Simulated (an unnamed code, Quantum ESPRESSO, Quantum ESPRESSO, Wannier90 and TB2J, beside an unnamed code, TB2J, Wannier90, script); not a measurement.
# TB2J couplings of Ti3Al against the force theorem without a model

How far can couplings from a Wannier model of Ti3Al be trusted?

Program: Quantum ESPRESSO, Wannier90 and TB2J, beside the unnamed code. Level of theory: PBE, plane waves, collinear spins. Results are calculated unless marked as measured.

This account leaves out most program logs.

In doubt: couplings from runs with rigid moments are approximate, which bears on exchange couplings and what follows from them.

## Step 1: Set-up

Symmetry: Fm-3m, No. 225, cubic system. Conventional cell: a = 6.464 Å, b = 6.464 Å, c = 6.464 Å, α = 90.00°, β = 90.00°, γ = 90.00°. Nearest to Ti lie 4 Ti at 2.80 Å and 4 Al at 2.80 Å. Nearest to Ti lie 8 Ti at 2.80 Å. Nearest to Al lie 8 Ti at 2.80 Å. Farther neighbours are not listed.

The cell is taken from the Materials Project. The cell comes from a database of computed structures and need not be a phase that has been made.

## Step 2: Collinear state

Isotropic couplings come from the two spin channels of a collinear state, so this run has no spin–orbit coupling. It also sets the energy scale for the windows.

Starting order: parallel moments.

The input, scf.in:

```
&control
  calculation = 'scf', prefix = 'w', outdir = './tmp', pseudo_dir = './pseudo'
/
&system
  ibrav = 0, nat = 4, ntyp = 2
  ecutwfc = 63
  occupations = 'smearing', smearing = 'fd', degauss = 0.003675
  nbnd = 46
  nspin = 2
  starting_magnetization(1) = 0.125
/
&electrons
  conv_thr = 1e-09, mixing_beta = 0.1, mixing_mode = 'plain', electron_maxstep = 100
/
CELL_PARAMETERS angstrom
 0.00000000 3.23178100 3.23178100
 3.23178100 0.00000000 3.23178100
 3.23178100 3.23178100 0.00000000
ATOMIC_SPECIES
 Ti 1.0 Ti.upf
 Al 1.0 Al.upf
ATOMIC_POSITIONS crystal
 Ti 0.75000000 0.75000000 0.75000000
 Ti 0.25000000 0.25000000 0.25000000
 Ti 0.00000000 0.00000000 0.00000000
 Al 0.50000000 0.50000000 0.50000000
K_POINTS automatic
 6 6 6 0 0 0
```

Command:

```
$ OMP_NUM_THREADS=1 mpirun -n 2 pw.x -nk 2 -in scf.in > scf.out
```

Hardware: 2 MPI ranks of Arm Neoverse V2, shared host.

This step gave:

```yaml
fermi_energy: 11.99 eV
magnetization: 2.21 μB
absolute_magnetization: 2.29 μB
```

Spin moment in the sphere by atom:

| atom | spin moment in the sphere (μB) |
| --- | --- |
| Ti1 | 0.31 |
| Ti2 | 0.31 |
| Ti3 | 1.11 |
| Al4 | -0.03 |

The run ends ferromagnetic, in the typed pattern.

## Step 3: Non-self-consistent run

This interface needs every point of a uniform mesh, without symmetry, and many empty states for the outer window.

The input, nscf.in:

```
&control
  calculation = 'nscf', prefix = 'w', outdir = './tmp', pseudo_dir = './pseudo', verbosity = 'low'
/
&system
  ibrav = 0, nat = 4, ntyp = 2
  ecutwfc = 63
  occupations = 'smearing', smearing = 'fd', degauss = 0.003675
  nbnd = 76
  nspin = 2
  starting_magnetization(1) = 0.125
  nosym = .true., noinv = .true.
/
&electrons
  conv_thr = 1e-09, mixing_beta = 0.1, mixing_mode = 'plain', electron_maxstep = 100, diago_full_acc = .true.
/
CELL_PARAMETERS angstrom
 0.00000000 3.23178100 3.23178100
 3.23178100 0.00000000 3.23178100
 3.23178100 3.23178100 0.00000000
ATOMIC_SPECIES
 Ti 1.0 Ti.upf
 Al 1.0 Al.upf
ATOMIC_POSITIONS crystal
 Ti 0.75000000 0.75000000 0.75000000
 Ti 0.25000000 0.25000000 0.25000000
 Ti 0.00000000 0.00000000 0.00000000
 Al 0.50000000 0.50000000 0.50000000
K_POINTS crystal
27
 0.0000000000 0.0000000000 0.0000000000 0.03703704
 0.0000000000 0.0000000000 0.3333333333 0.03703704
 0.0000000000 0.0000000000 0.6666666667 0.03703704
 ... (the rest of the uniform mesh)
```

Command:

```
$ OMP_NUM_THREADS=1 mpirun -n 2 pw.x -nk 2 -in nscf.in > nscf.out
```

## Step 4: The interface to Wannier90, spin up

Overlaps and projections are written for Wannier90; the same call with spin_component = 'down' serves the other channel.

The input, pw2wan.in:

```
&inputpp
  outdir = './tmp', prefix = 'w', seedname = 'w_up'
  write_mmn = .true., write_amn = .true., spin_component = 'up'
/
```

Command:

```
$ OMP_NUM_THREADS=1 mpirun -n 2 pw2wannier90.x -in pw2wan.in > pw2wannier90_up.out
```

## Step 5: Wannier90, spin up

The subspace is chosen for smoothness across the zone with the frozen states kept; with no localisation steps the functions are the projections of the trial orbitals on that subspace.

The input, w_up.win:

```
num_wann = 31
num_bands = 64
exclude_bands = 1-12
dis_win_max = 48.9
dis_froz_max = 13.99
dis_num_iter = 200
dis_conv_tol = 1e-7
dis_mix_ratio = 0.8
num_iter = 0
conv_tol = 1e-6
conv_window = 4
num_print_cycles = 50
guiding_centres = true
write_hr = true
write_xyz = true
begin projections
f=0.750000,0.750000,0.750000:s;p;d
f=0.250000,0.250000,0.250000:s;p;d
f=0.000000,0.000000,0.000000:s;p;d
f=0.500000,0.500000,0.500000:s;p
end projections
begin unit_cell_cart
ang
 0.00000000 3.23178100 3.23178100
 3.23178100 0.00000000 3.23178100
 3.23178100 3.23178100 0.00000000
end unit_cell_cart
begin atoms_frac
Ti 0.75000000 0.75000000 0.75000000
Ti 0.25000000 0.25000000 0.25000000
Ti 0.00000000 0.00000000 0.00000000
Al 0.50000000 0.50000000 0.50000000
end atoms_frac
mp_grid = 3 3 3
begin kpoints
 0.0000000000 0.0000000000 0.0000000000
 0.0000000000 0.0000000000 0.3333333333
 0.0000000000 0.0000000000 0.6666666667
 ... (the rest of the uniform mesh)
end kpoints
```

Command:

```
$ OMP_NUM_THREADS=1 mpirun -n 2 wannier90.x w_up > wannier90_up.out
```

Hardware: 2 MPI ranks.

Read from the output:

```
gauge-invariant spread : 24.36 Å²
diagonal spread        : 0.003529 Å²
off-diagonal spread    : 19.04 Å²
total spread           : 43.40 Å²
```

Interpolated by postw90 (geninterp) along a path through the zone, the model misses the run's bands near the Fermi energy by 29 meV r.m.s. (182 meV at most).

## Step 6: Wannier90, spin down

w_dn.win is the same file as w_up.win; the overlaps are those of the other spin channel.

Command:

```
$ OMP_NUM_THREADS=1 mpirun -n 2 wannier90.x w_dn > wannier90_dn.out
```

Read from the output:

```yaml
gauge_invariant_spread: 24.47 Å²
diagonal_spread: 0.002891 Å²
off_diagonal_spread: 19.49 Å²
total_spread: 43.96 Å²
```

Interpolated by postw90 (geninterp) along a path through the zone, the model misses the run's bands near the Fermi energy by 37 meV r.m.s. (189 meV at most).

## Step 7: Couplings by TB2J, mesh 5×5×5

TB2J builds Green's functions from the two spin models and rotates the on-site exchange splitting of each magnetic atom.

Command:

```
$ OMP_NUM_THREADS=1 wann2J.py --posfile POSCAR --efermi 11.9894 --kmesh 5 5 5 --elements Ti --prefix_up w_up --prefix_down w_dn --emin -8.8 --nz 60 --rcut 8 --np 1 --output_path TB2J_results > tb2j.out
```

exchange.out, its first lines:

```text
==========================================================================================
Information:
Exchange parameters generated by TB2J 0.9.22
 Input from collinear Wannier90 data.
 Tight binding data from ./.
 Prefix of wannier function files:w_up and w_dn.
Warning: Please check if the noise level of Wannier function Hamiltonian to make sure it is much smaller than the exchange values.

Wannier90 WS interpolation: global ndegen Wigner-Seitz weights (scheme 1).

==========================================================================================
Cell (Angstrom):
0.00000000  3.23178100  3.23178100
3.23178100  0.00000000  3.23178100
3.23178100  3.23178100  0.00000000

==========================================================================================
Atoms:
(Note: charge and magmoms only count the wannier functions.)
Atom number        x             y             z       w_charge  w_magmom
Ti1             4.84767150    4.84767150    4.84767150    5.5571    0.1390
Ti2             1.61589050    1.61589050    1.61589050    3.6786    0.3570
Ti3             0.00000000    0.00000000    0.00000000    4.8678    0.7999
Al1             3.23178100    3.23178100    3.23178100    2.1623   -0.0575
Total                                                    16.2659    1.2384

==========================================================================================
Orbitals used in decomposition:
The name of the orbitals for the decomposition:
Ti1 : ['orb_1', 'orb_2', 'orb_3', 'orb_4', 'orb_5', 'orb_6', 'orb_7', 'orb_8', 'orb_9']
Ti2 : ['orb_1', 'orb_2', 'orb_3', 'orb_4', 'orb_5', 'orb_6', 'orb_7', 'orb_8', 'orb_9']
Ti3 : ['orb_1', 'orb_2', 'orb_3', 'orb_4', 'orb_5', 'orb_6', 'orb_7', 'orb_8', 'orb_9']

==========================================================================================
Exchange:
    i      j          R        J_iso(meV)          vector          distance(A)
----------------------------------------------------------------------------------------
   Ti3   Ti1   ( -1,  -1,  -1)  0.1221   (-1.616, -1.616, -1.616)  2.799
J_iso:  0.1221
Combined J tensor (meV) [J = Jiso*I + DMI_antisymmetric + Jani_symmetric]:
[[0.122 0.    0.   ]
 [0.    0.122 0.   ]
 [0.    0.    0.122]]
----------------------------------------------------------------------------------------
   Ti3   Ti1   ( -1,  -1,   0) -0.9931   ( 1.616,  1.616, -1.616)  2.799
J_iso: -0.9931
Combined J tensor (meV) [J = Jiso*I + DMI_antisymmetric + Jani_symmetric]:
[[-0.993  0.     0.   ]
 [ 0.    -0.993  0.   ]
 [ 0.     0.    -0.993]]
----------------------------------------------------------------------------------------
   Ti1   Ti3   (  1,   1,   0) -0.9931   (-1.616, -1.616,  1.616)  2.799
J_iso: -0.9931
Combined J tensor (meV) [J = Jiso*I + DMI_antisymmetric + Jani_symmetric]:
[[-0.993  0.     0.   ]
 [ 0.    -0.993  0.   ]
 [ 0.     0.    -0.993]]
----------------------------------------------------------------------------------------
   Ti1   Ti3   (  1,   1,   1)  0.1221   ( 1.616,  1.616,  1.616)  2.799
J_iso:  0.1221
```

## Step 8: Couplings by TB2J, mesh 7×7×7

A finer mesh tests the convergence of the sums.

Command:

```
$ OMP_NUM_THREADS=1 wann2J.py --posfile POSCAR --efermi 11.9894 --kmesh 7 7 7 --elements Ti --prefix_up w_up --prefix_down w_dn --emin -8.8 --nz 60 --rcut 8 --np 1 --output_path TB2J_results > tb2j.out
```

From the coarser to the finer mesh the mean of the nearest shell goes from 0.644 to 0.493 meV, so these sums are not converged.

## Step 9: The force theorem without a model

The same theorem can be summed over the plane-wave states with the whole exchange field, which needs no model and serves as the reference.

The input, input.yaml:

```yaml
crystal:
  lattice:
    - [0.0, 3.231781, 3.231781]
    - [3.231781, 0.0, 3.231781]
    - [3.231781, 3.231781, 0.0]
  atoms:
    - { symbol: Ti, position: [0.75, 0.75, 0.75], spin: 1.0 }
    - { symbol: Ti, position: [0.25, 0.25, 0.25], spin: 1.0 }
    - { symbol: Ti, position: [0.0, 0.0, 0.0], spin: 1.0 }
    - { symbol: Al, position: [0.5, 0.5, 0.5] }
magnetization:
  spin_polarized: true
kpoints:
  mp_grid: { grid: [6, 6, 6] }
scf:
  occupations: { method: fermi_dirac, width: 0.1 }
  max_iter: 120
hamiltonian:
  xc: pbe
output:
  eigenstates:
    nscf_kmesh: { grid: [7, 7, 7] }
    top_band: c58
    exchange_couplings: { magnetic: [{ species: Ti }], moments: rigid }
```

Command:

```
$ dft run input.yaml --threads 2 --pin off --max-ram 5120MiB --backend cpu --events-out ev --progress --plain --runs-dir out
```

It took 9.2 s on 2 threads; peak memory 0.38 GiB; 17 s of CPU time.

Both sets by shell (meV; means, or a range where the pairs of a shell differ clearly):

```csv
pair,distance (Å),pairs,TB2J,without a model
Ti-Ti,2.799,16,-1.08 to 2.09,6.99
Ti-Ti,3.232,12,-0.321 to -0.205,-0.100
Ti-Ti,4.570,36,-0.0322 to 0.359,0.0399 to 1.56
Ti-Ti,5.359,48,-0.0924 to 0.0604,0.102
Ti-Ti,5.598,16,-0.094 to 0.0121,-0.117 to 0.0276
Ti-Ti,6.464,18,-0.0489 to -8.0e-4,-0.552 to 0.0126
Ti-Ti,7.044,48,-0.0326 to 0.0183,-0.00995
Ti-Ti,7.226,48,-0.00705,0.00912
```

## Step 10: Outcome

```json
{"J of Ti-Ti at 2.799 Å, TB2J (E = −Σ J e·e, ordered pairs)": "-1.08 to 2.09 meV", "J of Ti-Ti at 2.799 Å, without a model": "6.99 meV", "r.m.s. difference over the listed pairs": "95 % of the reference"}
```

In words: For the strongest shell of the reference, Ti-Ti at 2.799 Å, TB2J gives -1.08 to 2.09 meV and the sum without a model 6.99 meV; over all listed pairs the two differ by 95 % of the reference (r.m.s.). Bonds that the symmetry of this state makes equal differ in TB2J by up to 152 % of its largest coupling, so the Wannier model or TB2J's handling of it breaks the symmetry, and the couplings can't be used. TB2J takes the on-site part of the exchange splitting and leaves out spin-dependent hoppings, so its couplings hang on the Wannier functions; known faults of TB2J with misplaced Wannier centres can add to a miss. The reference is free of that choice, but its convergence in the mesh wasn't tested. Potentials (norm-conserving and PAW), meshes and smearings (0.05 and 0.1 eV) differ too, and the largest site moments are 1.11 and 0.96 μB. Both rotate rigid moments at a frozen potential, which can miss size and sign. The typed state was kept; it was not shown to be the lowest, and a real sample may order otherwise.

[Logs and program files are shortened in this print: banners, set-up blocks, solver, clock and traceback lines can be left out without a mark of their own.]

[Logs are printed without paths, hosts, clocks, repeated set-up lines and the standing remarks that a program may print on its own settings, such as how far it seeks lower states.]

[Hosts, paths, dates, database ids (printed as entryN), source tags and the programs' standing remarks are cut or masked in the printed files.]

[Where a cell is said to come from a database of computed structures, the database is the Materials Project.]

[Lattice constants of own cells that a recipe calls measured were typed without a cited source.]

[This study's Quantum ESPRESSO runs used version 7.5.]
